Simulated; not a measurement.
# Charge state −1 of H_i (bond centre, by Cl) in K2SnCl6 (P2_1/c), part 2 of 2

How does the lattice of K2SnCl6 (P2_1/c) respond to H_i (bond centre, by Cl) at charge −1, and which states lie at the filling edge? The model is a cell of 54 host atoms with 1 H put in.

Plane-wave PAW DFT, PBEsol; relaxation and single points of a defect supercell at fixed charge in a uniform background.

So far: The starting structure; Relaxation, PBEsol.

### 3. Single point on the relaxed structure

Level of this step: plane-wave PAW DFT, PBEsol; single point of a charged defect supercell on the structure relaxed with PBEsol.

The relaxed structure is kept and the sampling changed to a 2×2×2 shifted mesh. This run also reports how far each state near the gap is spread.

The sampling is now a 2×2×2 shifted mesh.

File qm1.point/input.yaml:

```yaml
crystal:
  checkpoint: "../qm1.relax.run"
  host: checkpoint
total_charge: -1
basis:
  ecutwfc: 420
  xc_grid: 2
hamiltonian:
  xc: pbesol
kpoints:
  mp_grid: { grid: [2, 2, 2], shift: [0.5, 0.5, 0.5] }
scf:
  occupations: { method: fermi_dirac, width: 0.01 }
  max_iter: 80
output:
  forces: true
  eigenvalues: true
  charged_corrections:
    epsilon: 2.87
    static_epsilon: [[6.18, 0.0, -0.06], [0.0, 5.71, 0.0], [-0.06, 0.0, 6.23]]
    defect_position: [0.363258, 0.634954, 0.120271]
  eigenstates: { localisation: true }
  populations: true
  band_densities: [{ bands: [v1, v1] }, { bands: [c1, c1] }]
  write_density: true
  write_potential: true
  volumetric_format: npy
checkpoint:
  read: "../qm1.relax.run"
  write: "../qm1.point.run"
  compress: false
  write_wavefunctions: false
  write_every: 100000
```

Launch:

```bash
dft run input.yaml --threads 4 --pin off --max-ram 7536MiB --backend cpu --events-out ev --progress --plain --runs-dir out
```

Numbers of over 12 decimals in the logs are rounded to 6 here.

The program printed:

```text
[...]
crystal.checkpoint: the structure is that of <dir>, a `relax` run, at its step 14: its result, under pbesol at a charge of -1 e; 55 atoms read, 0 with a starting moment; crystal.structure_sha256 for this input is
[...]
Crystal: 55 atoms, lattice volume = 1525.918 Å³
Basis set: ecut = 420 eV, 29843 PW (Γ), exchange–correlation on 216×144×162 points (8 copies of the dense FFT grid, shifted against one another)
Bands: 278, of which v1, the nominal top of the filled ones, is band 223 counted from 1 (222 counted from 0)
Symmetry: 1 space group operations
[...]
k-points: 4 of 8 (time reversal used)
[...]
Stability of the state it starts from, as read at its close in the unpolarized treatment: not read negative (Ritz values of 1 − χ₀K, real part plus size of imaginary part, from 1.0 to 2.1, by its mixing steps under no symmetry)
[...]
iter 1 solved again at ethr=1.12e-7 eV; its pass at ethr=3.10e-3 eV (dr2=5.00e-4 eV) is discarded
[...]
SCF iter   5: F=-92170.119993 eV  HF=-92170.119993 eV  |F-HF|=7.28e-10  |Δ(HF+E_count)|=   8.04e-8  Δρ=7.24e-7  dr2=1.41e-8  ethr=2.24e-11  ⟨swp⟩=15.5  Hψ=8510  notcnv=0
SCF 1 converged in 5 iterations: F = -92170.119993 eV  dr2 = 1.41e-8
[...]
SCF converged after 5 iterations
Free energy (F): -92170.119993 eV
[...]
Internal energy: -92170.119993 eV  (E = F + TS)
E sigma→0 (E₀):  -92170.119993 eV
Fermi energy:    4.059271 eV
[...]
--- Forces (eV/Å), atoms counted from 1 ---
  atom   1  K      0.00126231     0.00041095    -0.00129617
  atom   2  K     -0.00132681    -0.00048764     0.00059213
  [... 1 atom left out ...]
  atom   4  K     -0.00220403    -0.00135306     0.00215307
  [... 2 atoms left out ...]
  atom   7  K     -0.00155258     0.00000801     0.00066959
  [... 9 atoms left out ...]
  atom  17  Sn     0.00247960    -0.00145344    -0.00043045
  [... 1 atom left out ...]
  atom  19  Cl     0.00338382     0.00068230    -0.00203234
  [... 2 atoms left out ...]
  atom  22  Cl    -0.00764223     0.00225278     0.00258953
  [... 14 atoms left out ...]
  atom  37  Cl     0.00128280    -0.00257247    -0.00484057
  [... 3 atoms left out ...]
  atom  41  Cl     0.00442573    -0.00519549    -0.00262566
  [... 2 atoms left out ...]
  atom  44  Cl    -0.00842906     0.00356791    -0.00562308
  [... 2 atoms left out ...]
  atom  47  Cl    -0.00356393     0.00255792     0.00576033
  [... 7 atoms left out ...]
  atom  55  H      0.00511745     0.00084001     0.00520304
  max |Σ_I F_I| component: 2.07e-5 eV/Å
--- Charged-cell corrections in eV (Makov–Payne, q = -1.000 e, ε = 2.870 of the electrons, [[6.180, 0.000, -0.060], [0.000, 5.710, 0.000], [-0.060, 0.000, 6.230]] with the ions) ---
[...]
E_corr1          = +0.606632  (monopole, q²α_M/2εL)
  F Makov-Payne    = n/a  (the rows are of the electrons' constant alone; dft place-levels tells what screens the charge)
[...]
--- Band table (eV) ---
[...]
[... further k-points left out ...]
--- Löwdin populations: 55 sites ---
  site symbol       q [e]
     0      K      8.2522
     1      K      8.2554
  [... 1 atom left out ...]
     3      K      8.2468
  [... 2 atoms left out ...]
     6      K      8.2471
  [... 9 atoms left out ...]
    16     Sn     13.3383
  [... 1 atom left out ...]
    18     Cl      7.5365
  [... 2 atoms left out ...]
    21     Cl      7.5264
  [... 14 atoms left out ...]
    36     Cl      7.3917
  [... 3 atoms left out ...]
    40     Cl      7.5368
  [... 2 atoms left out ...]
    43     Cl      7.2586
  [... 2 atoms left out ...]
    46     Cl      7.5328
  [... 7 atoms left out ...]
    54      H      0.8706
  spilling = 0.004305 (of n_electrons = 446.000000)
--- Band densities, each state counted as filled ---
  window                                       electrons  max residual (eV)  cut levels
  bands: [v1, v1]                               2.000000             1.1e-9           0
  bands: [c1, c1]                               2.000000             9.7e-5           0
```

Run time: 1.7 min. Hardware: 4 threads of Arm Neoverse V2, shared host; peak memory 5.7 GiB.

In the SCF lines HF is the Harris–Foulkes energy and dr2 the Hartree energy of the density residual, in eV; the loop may stop once dr2 is under the threshold and the program's other checks hold. Hψ counts applications of the Hamiltonian.

Under PBEsol at a 2×2×2 shifted mesh the largest force component on this structure is 0.01 eV/Å.

From eigenstates.tsv, first k-point; energies on the run's zero. The participation number counts the atoms that a state is spread over, of 55; bands count from 0.

| spin | band | energy (eV) | occupation | participation | largest share on | share |
| --- | --- | --- | --- | --- | --- | --- |
| both | 217 | 1.681 | 2.00 | 6.6 | Cl41 | 0.24 |
| both | 218 | 1.720 | 2.00 | 5.5 | Cl22 | 0.33 |
| both | 219 | 1.739 | 2.00 | 7.0 | Cl47 | 0.22 |
| both | 220 | 1.788 | 2.00 | 4.3 | Cl19 | 0.43 |
| both | 221 | 1.892 | 2.00 | 5.1 | Cl19 | 0.26 |
| both | 222 | 3.464 | 2.00 | 7.8 | Sn17 | 0.19 |
| both | 223 | 4.668 | 0.00 | 20.7 | Sn15 | 0.11 |
| both | 224 | 4.889 | 0.00 | 24.4 | Sn18 | 0.09 |
| both | 225 | 4.987 | 0.00 | 14.7 | Sn15 | 0.17 |
| both | 226 | 5.003 | 0.00 | 24.6 | Sn14 | 0.09 |
| both | 227 | 5.044 | 0.00 | 14.7 | Sn13 | 0.14 |

Under PBEsol at the first k-point of a 2×2×2 shifted mesh, the highest filled state is spread over 8 of 55 atoms, and the lowest empty one, 1.20 eV above it, is spread over 21 of 55 atoms.

Valence electrons by atom (Löwdin), nearest atoms first, with the excess over far atoms of the same element, which can also hold differences between inequivalent host sites (the log counts sites from 0):

| atom | distance from the centre (Å) | electrons | excess |
| --- | --- | --- | --- |
| H55 | 0.83 | 0.871 | - |
| Sn17 | 1.23 | 13.338 | 0.455 |
| Cl44 | 2.23 | 7.259 | -0.131 |
| Cl22 | 2.95 | 7.526 | 0.137 |
| Cl47 | 2.98 | 7.533 | 0.143 |
| Cl41 | 2.98 | 7.537 | 0.147 |
| Cl19 | 2.99 | 7.537 | 0.147 |
| K4 | 3.31 | 8.247 | -0.004 |

Smooth density of the highest filled band in the ac plane at fractional y = 0.635, through the centre, with atoms of K and Sn and Cl and H within 0.45 Å of it.

Ten even steps from '0' (-0.05 Å⁻³) to '9' (0.16 Å⁻³), each cell a mean:
```
22222223322343233222222222222222222222222222
22222223322233222222222222222222222222222222
22222222222222222222222222222222222222222222
22222222222222222222222222222222222222222222
22222222222222222222222222222222222222222222
22222222222222222222222222222222222222222222
22222222222222222222222222222222222222222222
22222222222222222222222222222222222222222222
22222222222222222222222222222222222222222222
22222222222222222222222222222222222222222222
22222222222222222222222222222222222222222222
22222222222222222222222222222222222222222222
22222222222222222222222222222222222222222222
22222222222222222222222222222222222222222222
22222222222222222232222222222222222222222222
22222222222222222222222222222222222222222222
22222222222222223443222222222222222222222222
22222222222222224432222222222222222222222222
22222222222222222222222222222222222222222222
22222222222222235543222222222222222222222222
22222222222222468753222222222222222222222222
22222222222234799853222222222222222222222222
22222222222246646632222222222222222222222222
22222222222254004422222222222222222222222222
```
Columns run along a (15.9 Å), rows up along c (12.1 Å). Atoms in or near the plane, at fractional coordinates: K at (0.94, 0.25), Sn at (0.83, 0.49), Sn at (0.33, 0.00), Cl at (0.18, 0.47), Cl at (0.66, 0.45), Cl at (0.89, 0.73), H at (0.38, 0.20).

Smooth density of the lowest empty band in the ac plane at fractional y = 0.635, through the centre, with atoms of K and Sn and Cl and H within 0.45 Å of it.

Ten even steps from '0' (-1.20 × 1e-2 Å⁻³) to '9' (3.94 × 1e-2 Å⁻³), each cell a mean:
```
22222222222222222222222222454222222222222222
22222222222222222222222223563222222222222222
22222222222222222222222223332222222222222222
22222222222222222222222222222222222222233332
22222222222222222222222222222222222222345422
22222222222222222222222222222222222222354222
22222222222222222222222222222222222223455322
22222222222222222222222222222222222236874222
22222222222222222222222222222222222223322222
22333222222222222222222222222222222345653223
23432222222222222222222222222223224788984245
23322222222222222222222222233255337701973354
22222222332222222222222223465396259527842332
22222222322222222222222224684573269986422222
22222222222222222222222234432332244432222222
22222222222222222222222222222222222222222222
22222222222222222222222222222222233322222222
22222222222222222222222222222222222222222222
22222222222222222222222222222222222222222222
22222222222222222222222222222222222222222222
22222222222222222222222222222222222222222222
23332222222222222222222222222222222222222222
33332222222222222222222222222222222222222222
33322222222222222222222222233222222222222222
```
Columns run along a (15.9 Å), rows up along c (12.1 Å). Atoms in or near the plane, at fractional coordinates: K at (0.94, 0.25), Sn at (0.83, 0.49), Sn at (0.33, 0.00), Cl at (0.18, 0.47), Cl at (0.66, 0.45), Cl at (0.89, 0.73), H at (0.38, 0.20).

Valence density in the ac plane at fractional y = 0.635, through the centre, with atoms of K and Sn and Cl and H within 0.45 Å of it. It is the smooth field of the valence electrons, not physical close to the nuclei.

Values in units of 1e0 e/Å³, 13 rows by 16 columns, each cell a mean:
```
0.0 0.2 0.7 0.4 1.3 2.4 0.1 0.0 0.0 0.5 1.2 0.2 0.0 0.0 0.0 0.0
0.0 0.2 0.4 0.1 0.3 0.2 0.0 0.0 0.1 0.6 0.5 0.1 0.1 0.0 0.0 0.1
0.0 0.1 0.0 0.3 0.8 0.2 0.1 0.1 0.0 0.1 0.1 0.6 0.3 0.2 0.8 0.4
0.0 0.0 0.0 0.4 0.4 0.1 0.3 0.1 0.1 0.0 0.2 0.6 0.1 0.9 1.4 0.4
0.3 0.1 0.0 0.1 0.0 0.0 0.1 0.2 0.2 0.0 0.0 0.0 0.1 0.8 0.6 0.1
1.2 0.1 0.0 0.2 0.1 0.0 0.1 0.3 0.2 0.0 0.1 0.3 0.2 1.5 0.5 0.8
0.5 0.1 0.6 1.3 0.2 0.0 0.1 0.1 0.0 0.2 1.1 1.1 1.5 5.2 0.5 0.9
0.0 0.1 1.2 0.9 0.1 0.0 0.2 0.3 0.1 0.6 1.3 0.5 0.6 0.5 0.1 0.1
0.2 0.1 0.2 0.1 0.0 0.3 1.4 0.6 0.0 0.2 0.3 0.1 0.4 0.2 0.1 0.6
0.3 0.0 0.0 0.0 0.0 0.4 1.0 0.2 0.0 0.0 0.0 0.3 0.6 0.1 1.4 3.2
0.1 0.0 0.0 0.0 0.0 0.3 0.5 0.0 0.0 0.0 0.0 0.2 0.1 0.1 1.3 1.0
0.2 0.1 0.0 0.0 0.1 0.5 0.4 0.1 0.1 0.0 0.0 0.0 0.0 0.0 0.1 0.1
0.1 0.1 0.2 0.2 0.8 5.6 0.7 0.1 0.1 0.1 0.3 0.2 0.0 0.0 0.0 0.1
```
Columns run along a (15.9 Å), rows up along c (12.1 Å). Atoms in or near the plane, at fractional coordinates: K at (0.94, 0.25), Sn at (0.83, 0.49), Sn at (0.33, 0.00), Cl at (0.18, 0.47), Cl at (0.66, 0.45), Cl at (0.89, 0.73), H at (0.38, 0.20).

### 4. Summary of results

```yaml
charge: −1
total_moment: none, the run has no spin polarisation
energy_gained_in_the_first_finished_relaxation_of_this_state_as_set_up: 7.33 eV, from the start as set up
largest_displacement_from_the_places_given_at_the_start: 1.00 Å
neighbours_of_h55: Cl 1.40, Sn 2.06, K 3.16, Cl 3.36, K 3.37, Cl 3.41, Cl 3.44, Cl 3.45 Å
highest_filled_state_at_the_first_k_point: spread over 8 of 55 atoms
lowest_empty_state_at_the_first_k_point: 1.20 eV above it, spread over 21 of 55 atoms
```

In words: At charge −1 the cell relaxes by 7.33 eV from its start (a figure that depends in part on that start) in its first finished relaxation; after the last one (PBEsol) atoms stand up to 1.00 Å from the places given at the start; at the first k-point the highest filled state is spread over 8 of 55 atoms and the lowest empty one lies 1.20 eV above it. The energy fell by 7.326 eV from the randomly displaced start; against the sites as typed, Cl44 ends farthest off, by 1.00 Å, once the mean shift is taken out. H55 ends 0.83 Å from where it was put, so the defect's name tells the start alone. Limits: PBEsol makes the gap too small and tends to spread out bound carriers; spin–orbit coupling, which can matter with heavy atoms, is left out.

[Logs are printed without paths, hosts, clocks, repeated set-up lines and the standing remarks that a program may print on its own settings, such as how far it seeks lower states.]

[Hosts, paths, dates, database ids (printed as entryN), source tags and the programs' standing remarks are cut or masked in the printed files.]

[A defect's name tells the site on which it was built; relaxed atoms can leave that site.]

[For some hosts the program warned that the k-mesh of the response run may be too coarse for force constants and the static dielectric constant; such warnings are not shown here.]
